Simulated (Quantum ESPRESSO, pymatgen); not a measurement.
# Cu2O (Cuprite): is the PBE cell converged?, part 2 of 2

A determination of Cu2O (Cuprite) (doi:10.1107/S0108767389012596, 1990; from the Crystallography Open Database) has the symmetry Pn-3m by its coordinates and, in the standard setting, a = 4.2685 Å; the temperature isn't stated. Of 1 other database entry left by a screen for date, conditions and known doubts (one for each paper, copies merged, outliers from papers on other subjects dropped), 1 agrees within 0.3 % on the edges; its volume differs by +0.1 %. The calculations give a static lattice, without the thermal and zero-point expansion that the measured cell holds, so a cell somewhat smaller than measured can be the better one. Before PBE is judged against this, how far do numerical settings move its result?

Plane-wave DFT relaxations.

So far. Step 2 (PBE, the base run (Quantum ESPRESSO, GBRV 1.5 …): PBE: volume error +2.4 %.

## 3. PBE, k-mesh 3×3×3

Level of this step: DFT, PBE, plane waves, GBRV 1.5 ultrasoft potentials, scalar-relativistic, no spin, cell and ions relaxed at zero pressure, no thermal or zero-point expansion (Quantum ESPRESSO).

This run takes the base input with another k-mesh, to see whether the cell has converged in Brillouin-zone sampling.

File pw.in:

```
&control
  calculation = 'vc-relax'
  pseudo_dir = './'
  outdir = './tmp'
  disk_io = 'none'
  tstress = .true.
  tprnfor = .true.
  forc_conv_thr = 3.89e-04
  etot_conv_thr = 1.0e-4
  nstep = 60
/
&system
  ibrav = 0
  nat = 6
  ntyp = 2
  ecutwfc = 40
  ecutrho = 240
  occupations = 'smearing'
  smearing = 'fd'
  degauss = 0.00367
/
&electrons
  conv_thr = 3.0e-08
  mixing_beta = 0.4
  electron_maxstep = 120
/
&ions
/
&cell
  press_conv_thr = 0.15
/
ATOMIC_SPECIES
  Cu 63.546 cu_pbe_v1.2.uspp.F.UPF
  O 15.999 o_pbe_v1.2.uspp.F.UPF
CELL_PARAMETERS angstrom
  4.26850000 0.00000000 0.00000000
  0.00000000 4.26850000 0.00000000
  0.00000000 0.00000000 4.26850000
ATOMIC_POSITIONS crystal
  Cu 0.25000000 0.25000000 0.25000000
  Cu 0.25000000 0.75000000 0.75000000
  Cu 0.75000000 0.75000000 0.25000000
  Cu 0.75000000 0.25000000 0.75000000
  O 0.00000000 0.00000000 0.00000000
  O 0.50000000 0.50000000 0.50000000
K_POINTS automatic
  3 3 3 0 0 0
```

On the command line:

```console
> OMP_NUM_THREADS=1 mpirun -n 4 pw.x -nk 4 -in pw.in > pw.x.log
```

What it wrote:

```text
[banner, memory and clock lines left out]
Program PWSCF v.7.5 starts

          URL

     Message from routine setup:
     using ibrav=0 with symmetry is DISCOURAGED, use correct ibrav instead

     G-vector sticks info

     bravais-lattice index     =            0
     lattice parameter (alat)  =       8.0663  a.u.
     unit-cell volume          =     524.8346 (a.u.)^3
     number of atoms/cell      =            6
[...]
Total force =     0.000000     Total SCF correction =     0.000000

     Computing stress (Cartesian axis) and pressure

          total   stress  (Ry/bohr**3)                   (kbar)     P=        1.69
[...]
0.00000000   0.00001150   0.00000000            0.00        1.69        0.00
   0.00000000   0.00000000   0.00001150            0.00        0.00        1.69

     Message from routine punch:
     Nothing written, as per user request (disk_io='none')

     [... timings left out ...]
[key lines of the parts left out:]
!    total energy              =   -1679.60533524 Ry
the Fermi energy is    10.3343 ev
convergence has been achieved in  18 iterations
```

It took 15 s on 4 MPI ranks of Intel Xeon 6975P-C (Granite Rapids), shared host; peak memory 0.41 GiB; 59 s of CPU time.

Conventional cell: a = 4.3062 Å (+0.88 %); volume 13.308 Å³ an atom.

PBE, k-mesh 3×3×3: volume error +2.7 %, against +2.4 % for PBE; the edges move by 0.09 % at most.

## 4. PBE, k-mesh 4×4×4

This run takes the base input with another k-mesh, to see whether the cell has converged in Brillouin-zone sampling.

Edit pw.in of step 3 so:

```diff
@@ -46,2 +46,2 @@
 K_POINTS automatic
-  3 3 3 0 0 0
+  4 4 4 0 0 0
```

What it wrote:

```text
[banner, memory and clock lines left out]
Program PWSCF v.7.5 starts

          URL

     Message from routine setup:
     using ibrav=0 with symmetry is DISCOURAGED, use correct ibrav instead

     G-vector sticks info

     bravais-lattice index     =            0
     lattice parameter (alat)  =       8.0663  a.u.
     unit-cell volume          =     524.8346 (a.u.)^3
     number of atoms/cell      =            6
[...]
Total force =     0.000000     Total SCF correction =     0.000000

     Computing stress (Cartesian axis) and pressure

          total   stress  (Ry/bohr**3)                   (kbar)     P=        2.05
[...]
0.00000000   0.00001397   0.00000000            0.00        2.05        0.00
   0.00000000   0.00000000   0.00001397            0.00        0.00        2.05

     Message from routine punch:
     Nothing written, as per user request (disk_io='none')

     [... timings left out ...]
[key lines of the parts left out:]
!    total energy              =   -1679.60679896 Ry
the Fermi energy is    10.3629 ev
convergence has been achieved in  23 iterations
```

It took 40 s on 4 MPI ranks; peak memory 0.43 GiB; 2.7 min of CPU time.

Conventional cell: a = 4.3037 Å (+0.83 %); volume 13.286 Å³ an atom.

The last calculation, on a fresh basis, leaves +0.20 GPa. That residue limits the comparison, and a cutoff test may show a larger error.

PBE, k-mesh 4×4×4: volume error +2.5 %, against +2.4 % for PBE; the edges move by 0.03 % at most.

## 5. PBE, k-mesh 8×8×8

This run takes the base input with another k-mesh, to see whether the cell has converged in Brillouin-zone sampling.

Edit pw.in of step 4 so:

```diff
@@ -46,2 +46,2 @@
 K_POINTS automatic
-  4 4 4 0 0 0
+  8 8 8 0 0 0
```

What it wrote:

```text
[banner, memory and clock lines left out]
Program PWSCF v.7.5 starts

          URL

     Message from routine setup:
     using ibrav=0 with symmetry is DISCOURAGED, use correct ibrav instead

     G-vector sticks info

     bravais-lattice index     =            0
     lattice parameter (alat)  =       8.0663  a.u.
     unit-cell volume          =     524.8346 (a.u.)^3
     number of atoms/cell      =            6
[...]
Total force =     0.000000     Total SCF correction =     0.000000

     Computing stress (Cartesian axis) and pressure

          total   stress  (Ry/bohr**3)                   (kbar)     P=        1.91
[...]
0.00000000   0.00001297   0.00000000            0.00        1.91        0.00
   0.00000000   0.00000000   0.00001297            0.00        0.00        1.91

     Message from routine punch:
     Nothing written, as per user request (disk_io='none')

     [... timings left out ...]
[key lines of the parts left out:]
!    total energy              =   -1679.60759815 Ry
the Fermi energy is    10.4004 ev
convergence has been achieved in  17 iterations
```

Run time: 76 s. Hardware: 4 MPI ranks; peak memory 0.48 GiB; 5.1 min of CPU time.

Conventional cell: a = 4.3021 Å (+0.79 %); volume 13.271 Å³ an atom.

The last calculation, on a fresh basis, leaves +0.19 GPa. That residue limits the comparison, and a cutoff test may show a larger error.

PBE, k-mesh 8×8×8: volume error +2.4 %, against +2.4 % for PBE; the edges move by 0.01 % at most.

## 6. All runs together

| run | Δa (%) | ΔV (%) | wall time |
| --- | --- | --- | --- |
| PBE | +0.79 | +2.4 | 54 s |
| PBE, k-mesh 3×3×3 | +0.88 | +2.7 | 15 s |
| PBE, k-mesh 4×4×4 | +0.83 | +2.5 | 40 s |
| PBE, k-mesh 8×8×8 | +0.79 | +2.4 | 76 s |

Quantum ESPRESSO times are on 4 MPI ranks of Intel Xeon 6975P-C (Granite Rapids), shared host.

## 7. Outcome

| Quantity | Value |
| --- | --- |
| measured volume | 12.962 Å³ an atom |
| PBE, base settings | 13.273 Å³ an atom (+2.4 %) |
| range over the runs of the table | +2.4 to +2.7 % |

What this shows: Among the runs of the table, settings move the PBE volume by 0.3 points at most (PBE, k-mesh 3×3×3) and single edges by 0.09 %, against a volume error of +2.4 % in the base run. A denser mesh moves no edge by more than 0.01 %; the cutoff wasn't tightened in the runs shown. Thermal and zero-point motion add to the measured volume, from a few tenths of a percent in stiff or open networks to a few percent in soft salts, soft metals and crystals of the lightest elements. A static lattice lacks it, so the fair target lies below the measured volume, by an amount that wasn't calculated. The series held 11 more runs that this account leaves out, of which 2 used unsound settings on purpose and 3 others didn't finish. Their results may lie outside the ranges given here.

[Logs are printed without paths, hosts, clocks, repeated set-up lines and the standing remarks that a program may print on its own settings, such as how far it seeks lower states.]

[Hosts, paths, dates, database ids (printed as entryN), source tags and the programs' standing remarks are cut or masked in the printed files.]

[Quantum ESPRESSO's closing line is left out.]
